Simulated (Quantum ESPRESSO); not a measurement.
## Magnetic state of CaMn2P2 from several starts

Wanted: the moments of CaMn2P2 and the energy of each order that was tried.

Method: LDA; plane waves with GBRV 1.5 LDA potentials, no spin-orbit coupling, in Quantum ESPRESSO 7.5.

### Step 1. The structure

Symmetry: P-3m1, No. 164, trigonal system. The conventional cell has a = 3.795 Å, b = 3.795 Å, c = 6.782 Å, α = 90.00°, β = 90.00°, γ = 120.00°. Nearest to Ca lie 6 P at 2.91 Å. Nearest to Mn lie 4 P at 2.27 to 2.30 Å. Nearest to P lie 4 Mn at 2.27 to 2.30 Å and 3 Ca at 2.91 Å. Farther neighbours are not listed.

Structure file:

```cif
data_structure
_symmetry_space_group_name_H-M 'P 1'
_symmetry_Int_Tables_number 1
_cell_length_a 3.7946
_cell_length_b 3.7946
_cell_length_c 6.7817
_cell_angle_alpha 90.000
_cell_angle_beta 90.000
_cell_angle_gamma 120.000
_cell_volume 84.57
loop_
_atom_site_label
_atom_site_type_symbol
_atom_site_fract_x
_atom_site_fract_y
_atom_site_fract_z
_atom_site_occupancy
Ca1 Ca 0.00000 0.00000 0.00000 1
Mn2 Mn 0.33333 0.66667 0.61665 1
Mn3 Mn 0.66667 0.33333 0.38335 1
P4 P 0.66667 0.33333 0.71801 1
P5 P 0.33333 0.66667 0.28199 1
```

The cell comes from Materials Project 2023-11-01, a database of computed structures, and need not be the stable phase.

### Step 2. Run 1, typed as ferro ++

The signs are those of the starting moments on the seeded atoms, the atoms that are given a moment.

Contents of pw.in:

```
&CONTROL
  calculation = 'scf'
  prefix = 'pwscf'
  outdir = './tmp'
  pseudo_dir = './pseudo'
  disk_io = 'nowf'
/
&SYSTEM
  ibrav = 0
  nat = 5
  ntyp = 3
  ecutwfc = 40
  ecutrho = 280
  nbnd = 38
  occupations = 'smearing'
  smearing = 'fd'
  degauss = 0.00734986
  nspin = 2
  starting_magnetization(1) = 0
  starting_magnetization(2) = 0.2333
  starting_magnetization(3) = 0
/
&ELECTRONS
  conv_thr = 1d-08
  electron_maxstep = 150
  mixing_beta = 0.3
/
ATOMIC_SPECIES
Ca     40.0780 ca_lda_v1.uspp.F.UPF
Mn     54.9380 mn_lda_v1.5.uspp.F.UPF
P      30.9738 p_lda_v1.5.uspp.F.UPF
CELL_PARAMETERS angstrom
   3.7945547274    0.0000000000    0.0000000000
  -1.8972773637    3.2861807900    0.0000000000
   0.0000000000    0.0000000000    6.7817440000
ATOMIC_POSITIONS crystal
Ca      0.0000000000    0.0000000000    0.0000000000
Mn      0.3333333300    0.6666666700    0.6166500000
Mn      0.6666666700    0.3333333300    0.3833500000
P       0.6666666700    0.3333333300    0.7180050000
P       0.3333333300    0.6666666700    0.2819950000
K_POINTS automatic
8 8 4 0 0 0
```

On the command line:

```sh
$ OMP_NUM_THREADS=1 mpirun -n 4 pw.x -nk 4 -in pw.in > pw.out
```

Log:

```text
Program PWSCF v.7.5 starts

     Message from routine setup:
     using ibrav=0 with symmetry is DISCOURAGED, use correct ibrav instead

     K-points division:     npool     =       4
     Subspace diagonalization in iterative solution of the eigenvalue problem:

     G-vector sticks info
     --------------------
     sticks:   dense  smooth     PW     G-vecs:    dense   smooth      PW
     Sum        1003     571    163                44991    19485    3191

     Using Slab Decomposition

     bravais-lattice index     =            0
     lattice parameter (alat)  =       7.1707  a.u.
     unit-cell volume          =     570.6769 (a.u.)^3
     number of atoms/cell      =            5
     number of atomic types    =            3
     number of electrons       =        50.00
     number of Kohn-Sham states=           38
     kinetic-energy cutoff     =      40.0000  Ry
     charge density cutoff     =     280.0000  Ry
     scf convergence threshold =      1.0E-08
     mixing beta               =       0.3000
     number of iterations used =            8  plain     mixing
     Exchange-correlation=  SLA  PZ   NOGX NOGC
                           (   1   1   0   0   0   0   0)

     celldm(1)=   7.170669  celldm(2)=   0.000000  celldm(3)=   0.000000
     celldm(4)=   0.000000  celldm(5)=   0.000000  celldm(6)=   0.000000

     crystal axes: (cart. coord. in units of alat)
               a(1) = (   1.000000   0.000000   0.000000 )
               a(2) = (  -0.500000   0.866025   0.000000 )
               a(3) = (   0.000000   0.000000   1.787231 )

     reciprocal axes: (cart. coord. in units 2 pi/alat)
               b(1) = (  1.000000  0.577350 -0.000000 )
               b(2) = (  0.000000  1.154701  0.000000 )
               b(3) = (  0.000000 -0.000000  0.559525 )

     PseudoPot. # 1 for Ca read from file:
     ca_lda_v1.uspp.F.UPF
     Pseudo is Ultrasoft + core correction, Zval = 10.0
     Generated by new atomic code, or converted to UPF format
     Using radial grid of  845 points,  6 beta functions with:
                l(1) =   0
                l(2) =   0
                l(3) =   1
                l(4) =   1
                l(5) =   2
                l(6) =   2
     Q(r) pseudized with  8 coefficients,  rinner =    1.500   1.500   1.500
                                                       1.500   1.500

     PseudoPot. # 2 for Mn read from file:
     mn_lda_v1.5.uspp.F.UPF
     Pseudo is Ultrasoft + core correction, Zval = 15.0
     Generated by new atomic code, or converted to UPF format
     Using radial grid of  859 points,  6 beta functions with:
                l(1) =   0
                l(2) =   0
                l(3) =   1
                l(4) =   1
                l(5) =   2
                l(6) =   2
     Q(r) pseudized with  8 coefficients,  rinner =    0.950   0.950   0.950
                                                       0.950   0.950

     PseudoPot. # 3 for P  read from file:
     p_lda_v1.5.uspp.F.UPF
     Pseudo is Ultrasoft + core correction, Zval =  5.0
     Generated by new atomic code, or converted to UPF format
     Using radial grid of  903 points,  6 beta functions with:
                l(1) =   0
                l(2) =   0
                l(3) =   1
                l(4) =   1
                l(5) =   2
                l(6) =   2
     Q(r) pseudized with  8 coefficients,  rinner =    1.300   1.300   1.300
                                                       1.300   1.300

     atomic species   valence    mass     pseudopotential
     Ca               10.00    40.07800     Ca( 1.00)
     Mn               15.00    54.93800     Mn( 1.00)
     P                 5.00    30.97380     P ( 1.00)

     Starting magnetic structure
     atomic species   magnetization
     Ca              0.000
     Mn              0.233
     P               0.000

     12 Sym. Ops., with inversion, found

   Cartesian axes

     site n.     atom                  positions (alat units)
         1        Ca     tau(   1) = (   0.0000000   0.0000000   0.0000000  )
         2        Mn     tau(   2) = (  -0.0000000   0.5773503   1.1020957  )
         3        Mn     tau(   3) = (   0.5000000   0.2886751   0.6851348  )
         4        P      tau(   4) = (   0.5000000   0.2886751   1.2832404  )
         5        P      tau(   5) = (  -0.0000000   0.5773503   0.5039901  )

     number of k points=    35  Fermi-Dirac smearing, width (Ry)=  0.0073
                       cart. coord. in units 2pi/alat
        k(    1) = (   0.0000000   0.0000000   0.0000000), wk =   0.0039062
        k(    2) = (   0.0000000   0.0000000   0.1398812), wk =   0.0078125
        k(    3) = (   0.0000000   0.0000000  -0.2797625), wk =   0.0039062
        k(    4) = (   0.0000000   0.1443376   0.0000000), wk =   0.0234375
        k(    5) = (   0.0000000   0.1443376   0.1398812), wk =   0.0234375
        [... 30 further k-points ...]

     Dense  grid:    44991 G-vectors     FFT dimensions: (  40,  40,  72)

     Smooth grid:    19485 G-vectors     FFT dimensions: (  30,  30,  54)

     Check: negative core charge=   -0.000031
     Generating pointlists ...
     new r_m :   0.3161 (alat units)  2.2669 (a.u.) for type    1
     new r_m :   0.2467 (alat units)  1.7691 (a.u.) for type    2
     new r_m :   0.2467 (alat units)  1.7691 (a.u.) for type    3

     Initial potential from superposition of free atoms

     starting charge      48.9948, renormalised to      50.0000
     Starting wfcs are   44 randomized atomic wfcs

     Self-consistent Calculation

     iteration #  1     ecut=    40.00 Ry     beta= 0.30
     Davidson diagonalization with overlap
     ethr =  1.00E-02,  avg # of iterations =  3.7

     total energy              =    -528.26704682 Ry
     estimated scf accuracy    <       1.68671557 Ry

     total magnetization       =     4.26 Bohr mag/cell
     absolute magnetization    =     4.66 Bohr mag/cell

     iteration #  2     ecut=    40.00 Ry     beta= 0.30
     Davidson diagonalization with overlap
     ethr =  3.37E-03,  avg # of iterations =  2.5

     total energy              =    -528.41210288 Ry
     estimated scf accuracy    <       1.59192563 Ry

     total magnetization       =     4.26 Bohr mag/cell
     absolute magnetization    =     4.81 Bohr mag/cell

     iteration #  3     ecut=    40.00 Ry     beta= 0.30
     Davidson diagonalization with overlap
     ethr =  3.18E-03,  avg # of iterations =  1.1

     total energy              =    -528.63582075 Ry
     estimated scf accuracy    <       0.30321671 Ry

     total magnetization       =     4.36 Bohr mag/cell
     absolute magnetization    =     4.88 Bohr mag/cell

     [... further iterations left out ...]

     iteration # 11     ecut=    40.00 Ry     beta= 0.30
     Davidson diagonalization with overlap
     ethr =  8.53E-09,  avg # of iterations =  2.2

     total energy              =    -528.67940644 Ry
     estimated scf accuracy    <       0.00000110 Ry

     total magnetization       =     3.37 Bohr mag/cell
     absolute magnetization    =     3.76 Bohr mag/cell

     iteration # 12     ecut=    40.00 Ry     beta= 0.30
     Davidson diagonalization with overlap
     ethr =  2.19E-09,  avg # of iterations =  2.5

     total energy              =    -528.67940670 Ry
     estimated scf accuracy    <       0.00000013 Ry

     total magnetization       =     3.37 Bohr mag/cell
     absolute magnetization    =     3.76 Bohr mag/cell

     iteration # 13     ecut=    40.00 Ry     beta= 0.30
     Davidson diagonalization with overlap
     ethr =  2.60E-10,  avg # of iterations =  3.2

     total energy              =    -528.67940674 Ry
     estimated scf accuracy    <       0.00000003 Ry

     total magnetization       =     3.37 Bohr mag/cell
     absolute magnetization    =     3.76 Bohr mag/cell

     iteration # 14     ecut=    40.00 Ry     beta= 0.30
     Davidson diagonalization with overlap
     ethr =  5.11E-11,  avg # of iterations =  2.8

     Magnetic moment per site  (integrated on atomic sphere of radius R)
     atom   1 (R=0.316)  charge=  8.3642  magn= -0.0045
     atom   2 (R=0.247)  charge= 12.8684  magn=  1.6118
     atom   3 (R=0.247)  charge= 12.8684  magn=  1.6118
     atom   4 (R=0.247)  charge=  2.6862  magn= -0.0581
     atom   5 (R=0.247)  charge=  2.6862  magn= -0.0581

     End of self-consistent calculation

     [... lines left out ...]
     the Fermi energy is    10.7060 ev

!    total energy              =    -528.67940674 Ry
     estimated scf accuracy    <          8.2E-09 Ry
     smearing contrib. (-TS)   =      -0.00925853 Ry
     internal energy E=F+TS    =    -528.67014821 Ry

     The total energy is F=E-TS. E is the sum of the following terms:
     one-electron contribution =    -340.97040366 Ry
     hartree contribution      =     188.72091746 Ry
     xc contribution           =     -76.24955438 Ry
     ewald contribution        =    -300.17110763 Ry

     total magnetization       =     3.37 Bohr mag/cell
     absolute magnetization    =     3.76 Bohr mag/cell

     convergence has been achieved in  14 iterations

=------------------------------------------------------------------------------=
   JOB DONE.
=------------------------------------------------------------------------------=
```

It took 48 s on 4 MPI ranks of Arm Neoverse V1, shared host; peak memory 0.55 GiB.

Spin moment in the atom's sphere by atom:

| atom | spin moment in the atom's sphere (μB) |
| --- | --- |
| Ca1 | 0.00 |
| Mn2 | 1.61 |
| Mn3 | 1.61 |
| P4 | -0.06 |
| P5 | -0.06 |

This step gave:

```yaml
smearing_term_ts: 0.1260 eV
magnetization: 3.366 μB
absolute_magnetization: 3.755 μB
final_state: ferromagnetic
```

### Step 3. Run 2, typed as antiferro +−

pw.in: that of step 2 with these lines changed.

```diff
@@ -10,6 +10,6 @@
   nat = 5
-  ntyp = 3
+  ntyp = 4
   ecutwfc = 40
   ecutrho = 280
-  nbnd = 38
+  nbnd = 34
   occupations = 'smearing'
@@ -20,3 +20,4 @@
   starting_magnetization(2) = 0.2333
-  starting_magnetization(3) = 0
+  starting_magnetization(3) = -0.2333
+  starting_magnetization(4) = 0
 /
@@ -29,3 +30,4 @@
 Ca     40.0780 ca_lda_v1.uspp.F.UPF
-Mn     54.9380 mn_lda_v1.5.uspp.F.UPF
+Mn1    54.9380 mn_lda_v1.5.uspp.F.UPF
+Mn2    54.9380 mn_lda_v1.5.uspp.F.UPF
 P      30.9738 p_lda_v1.5.uspp.F.UPF
@@ -37,4 +39,4 @@
 Ca      0.0000000000    0.0000000000    0.0000000000
-Mn      0.3333333300    0.6666666700    0.6166500000
-Mn      0.6666666700    0.3333333300    0.3833500000
+Mn1     0.3333333300    0.6666666700    0.6166500000
+Mn2     0.6666666700    0.3333333300    0.3833500000
 P       0.6666666700    0.3333333300    0.7180050000
```

Log:

```text
[banner, memory and clock lines left out]
Program PWSCF v.7.5 starts

     Message from routine setup:
     using ibrav=0 with symmetry is DISCOURAGED, use correct ibrav instead

     bravais-lattice index     =            0
     lattice parameter (alat)  =       7.1707  a.u.
     unit-cell volume          =     570.6769 (a.u.)^3
     number of atoms/cell      =            5
     number of atomic types    =            4
     number of electrons       =        50.00
     number of Kohn-Sham states=           34
     kinetic-energy cutoff     =      40.0000  Ry
     charge density cutoff     =     280.0000  Ry
     scf convergence threshold =      1.0E-08
     mixing beta               =       0.3000
     number of iterations used =            8  plain     mixing
     Exchange-correlation=  SLA  PZ   NOGX NOGC
                           (   1   1   0   0   0   0   0)

     celldm(1)=   7.170669  celldm(2)=   0.000000  celldm(3)=   0.000000
     celldm(4)=   0.000000  celldm(5)=   0.000000  celldm(6)=   0.000000

     crystal axes: (cart. coord. in units of alat)
               a(1) = (   1.000000   0.000000   0.000000 )
               a(2) = (  -0.500000   0.866025   0.000000 )
               a(3) = (   0.000000   0.000000   1.787231 )

     reciprocal axes: (cart. coord. in units 2 pi/alat)
               b(1) = (  1.000000  0.577350 -0.000000 )
               b(2) = (  0.000000  1.154701  0.000000 )
               b(3) = (  0.000000 -0.000000  0.559525 )

     PseudoPot. # 1 for Ca read from file:
     ca_lda_v1.uspp.F.UPF
     Pseudo is Ultrasoft + core correction, Zval = 10.0

     PseudoPot. # 2 for Mn read from file:
     mn_lda_v1.5.uspp.F.UPF
     Pseudo is Ultrasoft + core correction, Zval = 15.0

     PseudoPot. # 3 for Mn read from file:
     mn_lda_v1.5.uspp.F.UPF
     Pseudo is Ultrasoft + core correction, Zval = 15.0

     PseudoPot. # 4 for P  read from file:
     p_lda_v1.5.uspp.F.UPF
     Pseudo is Ultrasoft + core correction, Zval =  5.0

     atomic species   valence    mass     pseudopotential
     Ca               10.00    40.07800     Ca( 1.00)
     Mn1              15.00    54.93800     Mn( 1.00)
     Mn2              15.00    54.93800     Mn( 1.00)
     P                 5.00    30.97380     P ( 1.00)

     Starting magnetic structure
     atomic species   magnetization
     Ca              0.000
     Mn1             0.233
     Mn2            -0.233
     P               0.000

      6 Sym. Ops. (no inversion) found

   Cartesian axes

     site n.     atom                  positions (alat units)
         1        Ca     tau(   1) = (   0.0000000   0.0000000   0.0000000  )
         2        Mn1    tau(   2) = (  -0.0000000   0.5773503   1.1020957  )
         3        Mn2    tau(   3) = (   0.5000000   0.2886751   0.6851348  )
         4        P      tau(   4) = (   0.5000000   0.2886751   1.2832404  )
         5        P      tau(   5) = (  -0.0000000   0.5773503   0.5039901  )

     number of k points=    35  Fermi-Dirac smearing, width (Ry)=  0.0073
                       cart. coord. in units 2pi/alat
        k(    1) = (   0.0000000   0.0000000   0.0000000), wk =   0.0039062
        k(    2) = (   0.0000000   0.0000000   0.1398812), wk =   0.0078125
        k(    3) = (   0.0000000   0.0000000  -0.2797625), wk =   0.0039062
        k(    4) = (   0.0000000   0.1443376   0.0000000), wk =   0.0234375
        k(    5) = (   0.0000000   0.1443376   0.1398812), wk =   0.0234375
        [... 30 further k-points ...]

     Dense  grid:    44991 G-vectors     FFT dimensions: (  40,  40,  72)

     Smooth grid:    19485 G-vectors     FFT dimensions: (  30,  30,  54)

     Check: negative core charge=   -0.000031
     Generating pointlists ...
     new r_m :   0.3161 (alat units)  2.2669 (a.u.) for type    1
     new r_m :   0.2467 (alat units)  1.7691 (a.u.) for type    2
     new r_m :   0.2467 (alat units)  1.7691 (a.u.) for type    3
     new r_m :   0.2467 (alat units)  1.7691 (a.u.) for type    4

     Initial potential from superposition of free atoms

     starting charge      48.9948, renormalised to      50.0000
     Starting wfcs are   44 randomized atomic wfcs

     Self-consistent Calculation

     iteration #  1     ecut=    40.00 Ry     beta= 0.30
     Davidson diagonalization with overlap
     ethr =  1.00E-02,  avg # of iterations =  2.6

     total energy              =    -528.37298758 Ry
     estimated scf accuracy    <       1.40750618 Ry

     total magnetization       =    -0.00 Bohr mag/cell
     absolute magnetization    =     5.52 Bohr mag/cell

     iteration #  2     ecut=    40.00 Ry     beta= 0.30
     Davidson diagonalization with overlap
     ethr =  2.82E-03,  avg # of iterations =  2.3

     total energy              =    -528.50372851 Ry
     estimated scf accuracy    <       0.92344564 Ry

     total magnetization       =     0.00 Bohr mag/cell
     absolute magnetization    =     5.22 Bohr mag/cell

     [... further iterations left out ...]

     iteration # 17     ecut=    40.00 Ry     beta= 0.30
     Davidson diagonalization with overlap
     ethr =  1.11E-10,  avg # of iterations =  1.6

     total energy              =    -528.67620284 Ry
     estimated scf accuracy    <       0.00000010 Ry

     total magnetization       =    -0.00 Bohr mag/cell
     absolute magnetization    =     4.43 Bohr mag/cell

     iteration # 18     ecut=    40.00 Ry     beta= 0.30
     Davidson diagonalization with overlap
     ethr =  1.11E-10,  avg # of iterations =  1.2

     Magnetic moment per site  (integrated on atomic sphere of radius R)
     atom   1 (R=0.316)  charge=  8.3610  magn=  0.0000
     atom   2 (R=0.247)  charge= 12.8663  magn=  1.8929
     atom   3 (R=0.247)  charge= 12.8663  magn= -1.8931
     atom   4 (R=0.247)  charge=  2.6972  magn= -0.0191
     atom   5 (R=0.247)  charge=  2.6972  magn=  0.0191

     End of self-consistent calculation

     [... lines left out ...]
     the Fermi energy is    10.6976 ev

!    total energy              =    -528.67620285 Ry
     estimated scf accuracy    <          1.5E-09 Ry
     smearing contrib. (-TS)   =      -0.01106269 Ry
     internal energy E=F+TS    =    -528.66514016 Ry

     The total energy is F=E-TS. E is the sum of the following terms:
     one-electron contribution =    -340.95833065 Ry
     hartree contribution      =     188.77219168 Ry
     xc contribution           =     -76.30789355 Ry
     ewald contribution        =    -300.17110763 Ry

     total magnetization       =    -0.00 Bohr mag/cell
     absolute magnetization    =     4.43 Bohr mag/cell

     convergence has been achieved in  18 iterations
```

Run time: 54 s. Hardware: 4 MPI ranks; peak memory 0.55 GiB; 3.6 min of CPU time.

Spin moment in the atom's sphere by atom:

| atom | spin moment in the atom's sphere (μB) |
| --- | --- |
| Ca1 | 0.00 |
| Mn2 | 1.89 |
| Mn3 | -1.89 |
| P4 | -0.02 |
| P5 | 0.02 |

This step gave:

```
smearing term TS       : 0.1505 eV
magnetization          : 0 μB
absolute magnetization : 4.428 μB
final state            : antiferromagnetic
```

(Continued in part 2 of 2.)

[Logs and program files are shortened in this print: banners, set-up blocks, solver, clock and traceback lines can be left out without a mark of their own.]

[Logs are printed without paths, hosts, clocks, repeated set-up lines and the standing remarks that a program may print on its own settings, such as how far it seeks lower states.]

[Hosts, paths, dates, database ids (printed as entryN), source tags and the programs' standing remarks are cut or masked in the printed files.]

[Where a cell is said to come from a database of computed structures, the database is the Materials Project.]
